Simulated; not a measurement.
# NaH: convergence and level of theory in optics

Aim: to see which settings the spectrum of NaH depends on, and what each costs.

Program: an electronic-structure code. Level of theory: DFT, PBE, plane-wave PAW, default files, scalar-relativistic, independent-particle optical response without local fields. Results are calculated unless marked as measured.

In doubt: masses and optical values from hybrid runs of this build are listed as unsure, which bears on optical spectra.

## 1. Starting point

Symmetry: Fm-3m, No. 225, cubic system. The conventional cell has a = 4.880 Å, b = 4.880 Å, c = 4.880 Å, α = 90.00°, β = 90.00°, γ = 90.00°. Nearest to Na lie 6 H at 2.44 Å. Nearest to H lie 6 Na at 2.44 Å. Farther neighbours are not listed.

Coordinates:

```cif
data_structure
_symmetry_space_group_name_H-M 'Fm-3m'
_symmetry_Int_Tables_number 225
_cell_length_a 4.8800
_cell_length_b 4.8800
_cell_length_c 4.8800
_cell_angle_alpha 90.000
_cell_angle_beta 90.000
_cell_angle_gamma 90.000
_cell_volume 116.21
loop_
_atom_site_label
_atom_site_type_symbol
_atom_site_symmetry_multiplicity
_atom_site_Wyckoff_symbol
_atom_site_fract_x
_atom_site_fract_y
_atom_site_fract_z
_atom_site_occupancy
Na1 Na 4 a 0.00000 0.00000 0.00000 1
H1 H 4 b 0.50000 0.00000 0.00000 1
```

## 2. Spectrum

With the density converged, the vertical transitions are summed over the zone.

The input, input.yaml:

```yaml
crystal:
  lattice:
    - [0.0, 2.44, 2.44]
    - [2.44, 0.0, 2.44]
    - [2.44, 2.44, 0.0]
  atoms:
    - { symbol: Na, position: [0.0, 0.0, 0.0] }
    - { symbol: H, position: [0.5, 0.5, 0.5] }
kpoints:
  mp_grid: { grid: [8, 8, 8] }
scf:
  occupations: { method: fixed }
hamiltonian:
  xc: pbe
  pseudopotentials: { kind: paw }
output:
  optics:
    e_range: [0, 20]
    de: 0.05
    sigma: 0.1
    nscf_kmesh: { grid: [10, 10, 10] }
    bands: { spectra_wanted_up_to: 20 }
```

On the command line:

```console
> dft run input.yaml --threads 4 --pin off --max-ram 8192MiB --backend cpu --events-out ev --progress --plain --runs-dir out
```

Numbers of over 12 decimals in the logs are rounded to 6 here.

What it wrote:

```text
[...]
Crystal: 2 atoms, lattice volume = 29.054 Å³
Basis set: ecut = 420 eV, 537 PW (Γ)
Bands: 9, of which v1, the nominal top of the filled ones, is band 5 counted from 1 (4 counted from 0)
[...]
Space group: Fm-3m (ITA 225), of the structure as read, at distance tolerance 3.1e-5 Å
k-points: 29 of 512
[...]
preconditioner: auto → none  [insulator: Δε(μ)=3.703 eV  Ē_g=10.924 eV  n_scr=8 (ndim 8)  ℏωp=9.7 eV  f_vac=0.000  ε∞_Penn≈1.8]
[...]
SCF 1 converged in 8 iterations: F = -1502.678791 eV  dr2 = 5.49e-13
[...]
SCF converged after 8 iterations
Free energy (F): -1502.678791 eV
[...]
Fermi energy:    0.679020 eV
[...]
(head of the table of spectra)
# eps_inf(xx yy zz) = 3.169380 3.169380 3.169380
# eps_inf_bands = all
# eps_inf_summed_bands(xx yy zz) = 3.136585 3.136585 3.136585
# eps_inf_completed(xx yy zz) = 3.169380 3.169380 3.169380
# k_sum = mesh_cells
# eps2_relative_error = 0.0013
# eps_inf_relative_error = 0.0039
# f_sum_n_eff(xx yy zz) = 3.769386 3.769386 3.769386 of n_electrons = 10.000000
# f_sum_n_eff_momentum_only(xx yy zz) = 2.630652 2.630652 2.630652
# n_bands = 19
# n_bands_set_by = photon_energy
# valid_up_to_ev = 30.721057
# evaluated_top_ev = 86.950000
# all_electron_strengths = true
# band_completion = completed
# lanczos_steps = 5
# wanted_up_to_ev = 20.000000
# change_inside_cells = 0.0002 (estimated)
```

Wall time 3.9 s (4 threads of Arm Neoverse N1, shared host); peak memory 0.53 GiB.

Numbers from this step:

- electronic dielectric constant ε∞, mean over x, y and z (by symmetry where fewer were run): 3.169
- absorption onset, first axis (α over 10⁴ cm⁻¹, or the direct gap if that lies higher): 4.557 eV
- main peak of Im epsilon, first axis: 5.347 eV
- centre of weight of the strongest loss peak in the window: 10.63 eV
- least direct gap on the mesh: 4.557 eV
- bands summed: 19
- spectra valid up to: 30.72 eV
- program's estimate of the k-sum error in Im epsilon: 0.13 %
- electrons in the f-sum: 3.769

Im ε, any direction against photon energy; read off at these points:

photon energy (eV), Im ε, any direction and a bar:
```
     4.00        0.0 
     4.50        0.4 #
     5.00        9.2 #####################
     5.35       13.1 ##############################
     5.50       11.0 #########################
     6.00        3.9 #########
     6.50        3.0 #######
     7.00        2.1 #####
     7.50        1.5 ###
     8.00        1.0 ##
     8.50        0.9 ##
     9.00        0.8 ##
     9.50        0.7 ##
    10.00        0.6 #
    10.50        0.5 #
    11.00        0.5 #
    11.50        0.4 #
    12.00        0.3 #
    12.50        0.3 #
    13.00        0.3 #
    13.50        0.2 #
    14.00        0.2 
    14.50        0.2 
    15.00        0.2 
    15.50        0.1 
    16.00        0.1 
    16.50        0.1 
    17.00        0.1 
    17.50        0.1 
    18.00        0.1 
    18.50        0.0 
    19.00        0.1 
    19.50        0.1 
    20.00        0.1
```

The Im ε, any direction has its highest peak at 5.35 eV. 

## 3. Base functional on a coarse mesh, 8×8×8

A hybrid is affordable only on a coarse mesh and without interpolation, so the base functional is run as a yardstick in that way too.

input.yaml, the sections that differ from step 2:

```yaml
kpoints:
  mp_grid: { grid: [6, 6, 6] }
scf:
  occupations: { method: fixed }
  n_extra_bands: 12
output:
  optics:
    e_range: [0, 12]
    de: 0.05
    sigma: 0.2
    nscf_kmesh: { grid: [8, 8, 8] }
    kdotp_interpolation: "off"
    bands: scf
# crystal, hamiltonian: as in step 2
```

What it wrote:

```text
[...]
Crystal: 2 atoms, lattice volume = 29.054 Å³
Basis set: ecut = 420 eV, 537 PW (Γ)
Bands: 17, of which v1, the nominal top of the filled ones, is band 5 counted from 1 (4 counted from 0)
[...]
k-points: 16 of 216
[...]
SCF 1 converged in 8 iterations: F = -1502.678849 eV  dr2 = 1.84e-12
[...]
SCF converged after 8 iterations
Free energy (F): -1502.678849 eV
[...]
Fermi energy:    0.635219 eV
[...]
(head of the table of spectra)
# eps_inf(xx yy zz) = 3.133472 3.133472 3.133472
# eps_inf_bands = summed_by_request
# eps_inf_summed_bands(xx yy zz) = 3.133472 3.133472 3.133472
# k_sum = mesh_points (output.optics.kdotp_interpolation: off)
# eps_inf_relative_error = 0.0013
# f_sum_n_eff(xx yy zz) = 3.515670 3.515670 3.515670 of n_electrons = 10.000000
# f_sum_n_eff_momentum_only(xx yy zz) = 2.537950 2.537950 2.537950
# n_bands = 17
# valid_up_to_ev = 26.145577
# evaluated_top_ev = 83.250000
# all_electron_strengths = true
```

It took 1.3 s on 4 threads; peak memory 0.24 GiB.

Read-outs, printed or worked out from the files:

```
electronic dielectric constant ε∞, mean over x, y and z (by symmetry where fewer were run) : 3.133
bands summed                                                                               : 17
spectra valid up to                                                                        : 26.15 eV
electrons in the f-sum                                                                     : 3.516
```

The sum runs over mesh points 0.28 Å⁻¹ apart with no interpolation, so peaks are partly noise of the mesh and static values carry its error.

The runs together. The Im ε by photon energy; read off at these points:

```tsv
photon energy (eV)	base run	base functional on a coarse mesh, 8×8×8
4.00	0	3.6e-4
4.50	0.429	1.02
5.00	9.23	9.70
5.35	13.1	14.1
5.40	12.7	14.6
5.50	11.0	12.7
6.00	3.90	2.95
6.30	3.39	5.98
6.50	2.99	3.30
7.00	2.12	1.87
7.50	1.49	1.40
8.00	1.05	0.496
8.50	0.928	1.36
9.00	0.792	0.986
9.50	0.670	0.960
10.00	0.575	0.377
10.50	0.523	0.514
11.00	0.465	0.593
11.50	0.380	0.322
12.00	0.323	0.407
12.50	0.282	-
13.00	0.250	-
13.50	0.227	-
14.00	0.211	-
14.50	0.205	-
15.00	0.157	-
15.50	0.112	-
16.00	0.0743	-
16.50	0.0923	-
17.00	0.104	-
17.50	0.0716	-
18.00	0.0508	-
18.50	0.0469	-
19.00	0.0508	-
19.50	0.0620	-
20.00	0.0614	-
```

ε∞ goes from 3.17 to 3.13 and the least direct gap stays at 4.56 eV, in 33 % of the base run's time. The lines are 0.2 eV wide here and 0.1 eV there, which moves peaks by itself. This run lacks the estimate for the higher bands; the summed bands alone gave 3.14 in the other.

## 4. Hybrid HSE06

With a share of exact exchange the empty bands move up; the electron-hole attraction is still left out at this level.

This step: DFT, HSE06, plane-wave PAW, default files, scalar-relativistic, independent-particle optical response without local fields.

input.yaml: that of step 3 with these lines changed.

```diff
@@ -14,3 +14,3 @@
 hamiltonian:
-  xc: pbe
+  xc: hse06
   pseudopotentials: { kind: paw }
@@ -22,3 +22,2 @@
     nscf_kmesh: { grid: [8, 8, 8] }
-    kdotp_interpolation: "off"
     bands: scf
```

What it wrote:

```text
[...]
Crystal: 2 atoms, lattice volume = 29.054 Å³
Basis set: ecut = 420 eV, 537 PW (Γ)
Bands: 17, of which v1, the nominal top of the filled ones, is band 5 counted from 1 (4 counted from 0)
[...]
k-points: 16 of 216
[...]
SCF 3 converged in 6 iterations: F = -1502.897986 eV  dr2 = 1.48e-13
[...]
Free energy (F): -1502.897986 eV
[...]
Fermi energy:    -0.102100 eV
[...]
(head of the table of spectra)
# eps_inf(xx yy zz) = 2.674178 2.674178 2.674178
# eps_inf_bands = summed_by_request
# eps_inf_summed_bands(xx yy zz) = 2.674178 2.674178 2.674178
# k_sum = mesh_points (a hybrid's exchange is known at the k-points alone)
# f_sum_n_eff(xx yy zz) = 3.854571 3.854571 3.854571 of n_electrons = 10.000000
# f_sum_n_eff_momentum_only(xx yy zz) = 2.235200 2.235200 2.235200
# n_bands = 17
# valid_up_to_ev = 23.485356
# evaluated_top_ev = 88.800000
# all_electron_strengths = true
```

Elapsed: 4.2 min, on 4 threads; peak memory 0.59 GiB; 16 min of CPU time.

Numbers from this step:

```
electronic dielectric constant ε∞, mean over x, y and z (by symmetry where fewer were run) : 2.674
least direct gap on the mesh                                                               : 5.676 eV
spectra valid up to                                                                        : 23.49 eV
electrons in the f-sum                                                                     : 3.855
```

The sum runs over mesh points 0.28 Å⁻¹ apart with no interpolation, so peaks are partly noise of the mesh and static values carry its error.

The Im ε has structure finer than the step of the table below, so its rows give means over 0.5 eV, whole bins alone (the curve runs from 0 to 12 eV). Peaks (eV: height): yardstick 5.40: 14.6, 6.30: 5.98; hybrid HSE06 6.50: 12.3, 7.45: 5.60.

The runs together. Table of Im ε by photon energy; means over each step:

```tsv
photon energy (eV)	yardstick	hybrid HSE06
3.5	0	0
4.0	0.00969	0
4.5	1.45	0
5.0	8.83	7.8e-4
5.5	10.8	0.653
6.0	3.83	6.86
6.5	3.87	10.1
7.0	2.02	3.50
7.5	1.33	4.30
8.0	0.778	2.25
8.5	1.35	1.34
9.0	0.816	0.748
9.5	0.675	1.31
10.0	0.399	1.14
10.5	0.516	0.541
11.0	0.556	0.606
11.5	0.364	0.474
```

Against “base functional on a coarse mesh, 8×8×8”: ε∞ goes from 3.13 to 2.67 and the least direct gap goes from 4.56 to 5.68 eV, at 196 times that run's time.

## 5. Functional LDA

Another local or semilocal functional on the same cell shows how much of the result is the choice of functional.

This step: DFT, LDA, plane-wave PAW, default files, scalar-relativistic, independent-particle optical response without local fields.

The input, input.yaml:

```yaml
crystal:
  lattice:
    - [0.0, 2.44, 2.44]
    - [2.44, 0.0, 2.44]
    - [2.44, 2.44, 0.0]
  atoms:
    - { symbol: Na, position: [0.0, 0.0, 0.0] }
    - { symbol: H, position: [0.5, 0.5, 0.5] }
kpoints:
  mp_grid: { grid: [8, 8, 8] }
scf:
  occupations: { method: fixed }
hamiltonian:
  xc: lda
  pseudopotentials: { kind: paw }
output:
  optics:
    e_range: [0, 20]
    de: 0.05
    sigma: 0.1
    nscf_kmesh: { grid: [10, 10, 10] }
    bands: { spectra_wanted_up_to: 20 }
```

What it wrote:

```text
[...]
Crystal: 2 atoms, lattice volume = 29.054 Å³
Basis set: ecut = 420 eV, 537 PW (Γ)
Bands: 9, of which v1, the nominal top of the filled ones, is band 5 counted from 1 (4 counted from 0)
[...]
k-points: 29 of 512
[...]
SCF 1 converged in 7 iterations: F = -1482.657612 eV  dr2 = 1.37e-12
[...]
SCF converged after 7 iterations
Free energy (F): -1482.657612 eV
[...]
Fermi energy:    0.569168 eV
[...]
(head of the table of spectra)
# eps_inf(xx yy zz) = 3.460003 3.460003 3.460003
# eps_inf_bands = all
# eps_inf_summed_bands(xx yy zz) = 3.427333 3.427333 3.427333
# eps_inf_completed(xx yy zz) = 3.460003 3.460003 3.460003
# k_sum = mesh_cells
# eps2_relative_error = 0.0014
# eps_inf_relative_error = 0.0038
# f_sum_n_eff(xx yy zz) = 3.796641 3.796641 3.796641 of n_electrons = 10.000000
# f_sum_n_eff_momentum_only(xx yy zz) = 2.652322 2.652322 2.652322
# n_bands = 19
# n_bands_set_by = photon_energy
# valid_up_to_ev = 30.434053
# evaluated_top_ev = 86.150000
# all_electron_strengths = true
# band_completion = completed
# lanczos_steps = 5
# wanted_up_to_ev = 20.000000
# change_inside_cells = 0.0002 (estimated)
```

Elapsed: 3.8 s, on 4 threads; peak memory 0.54 GiB; 13 s of CPU time.

Numbers from this step:

```
electronic dielectric constant ε∞, mean over x, y and z (by symmetry where fewer were run) : 3.460
absorption onset, first axis (α over 10⁴ cm⁻¹, or the direct gap if that lies higher)      : 4.266 eV
main peak of Im epsilon, first axis                                                        : 5.033 eV
centre of weight of the strongest loss peak in the window                                  : 10.56 eV
least direct gap on the mesh                                                               : 4.266 eV
bands summed                                                                               : 19
spectra valid up to                                                                        : 30.43 eV
program's estimate of the k-sum error in Im epsilon                                        : 0.14 %
electrons in the f-sum                                                                     : 3.797
```

The runs together. Table of Im ε by photon energy; read off at these points:

```tsv
photon energy (eV)	base run	functional LDA
4.00	0	1.3e-4
4.50	0.429	7.43
5.00	9.23	14.1
5.35	13.1	8.96
5.50	11.0	6.58
6.00	3.90	3.67
6.50	2.99	2.58
7.00	2.12	1.79
7.50	1.49	1.25
8.00	1.05	1.02
8.50	0.928	0.874
9.00	0.792	0.730
9.50	0.670	0.616
10.00	0.575	0.536
10.50	0.523	0.501
11.00	0.465	0.403
11.50	0.380	0.334
12.00	0.323	0.286
12.50	0.282	0.252
13.00	0.250	0.225
13.50	0.227	0.203
14.00	0.211	0.193
14.50	0.205	0.166
15.00	0.157	0.121
15.50	0.112	0.0830
16.00	0.0743	0.0718
16.50	0.0923	0.103
17.00	0.104	0.0781
17.50	0.0716	0.0543
18.00	0.0508	0.0457
18.50	0.0469	0.0440
19.00	0.0508	0.0540
19.50	0.0620	0.0572
20.00	0.0614	0.0678
```

ε∞ goes from 3.17 to 3.46, the least direct gap goes from 4.56 to 4.27 eV, the onset goes from 4.56 to 4.27 eV and the main peak goes from 5.35 to 5.03 eV, at about the same cost.

[end of part 1 of 2]

[Logs are printed without paths, hosts, clocks, repeated set-up lines and the standing remarks that a program may print on its own settings, such as how far it seeks lower states.]

[Hosts, paths, dates, database ids (printed as entryN), source tags and the programs' standing remarks are cut or masked in the printed files.]
